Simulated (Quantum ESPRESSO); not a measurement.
Computed results, one entry a study.

Optical response of MgTe. It takes space group P6_3mc (No. 186, hexagonal). The conventional cell has a = 4.520 Å, b = 4.520 Å, c = 7.330 Å, α = 90.00°, β = 90.00°, γ = 120.00°. Te has 4 Mg at 2.74 to 2.82 Å nearest. Nearest to Mg lie 4 Te at 2.74 to 2.82 Å. Farther neighbours and most contacts between anions are not listed. The calculation used DFT, PBE, plane waves with norm-conserving potentials (PseudoDojo), scalar-relativistic, independent-particle optical response without local fields and without the non-local commutator (and 2 further levels or steps) in Quantum ESPRESSO 7.5, with response mesh 8×8×5, line width 0.2 eV, cutoff 90 Ry in one of its runs. The electronic dielectric constant ε∞, mean over x, y and z (by symmetry where fewer were run) (independent particles) is 5.44. The main peak of Im epsilon, first axis is 4.47 eV. The centre of weight of the strongest loss peak in the window, first axis is 13.6 eV. It took 4 runs, 21 min in all on 4 MPI ranks of Arm Neoverse V2, shared host (the runs of this entry). At this level (PBE, independent particles) MgTe has a mean ε∞ = 5.44 and n = 2.35 at 1550 nm (E ∥ x), and Im ε peaks at 4.5 eV (E ∥ x). Distinct maxima of Im ε, read by a parabola through the highest points, lie at 4.47 eV (18) and 5.39 eV (13) for E ∥ x or y. The mesh misses the corner K of the hexagonal zone, so gaps read from it can be too wide where band edges lie there. Excitons and phonon-assisted transitions are missing, and so are local fields; PBE gaps are as a rule too small, which pulls the onset down and ε∞ up. Spin-orbit coupling is left out although heavy atoms are present. epsilon.x leaves out the commutator of the non-local potential, so its intensities are off, as a rule too high.

[Hosts, paths, dates, database ids (printed as entryN), source tags and the programs' standing remarks are cut or masked in the printed files.]
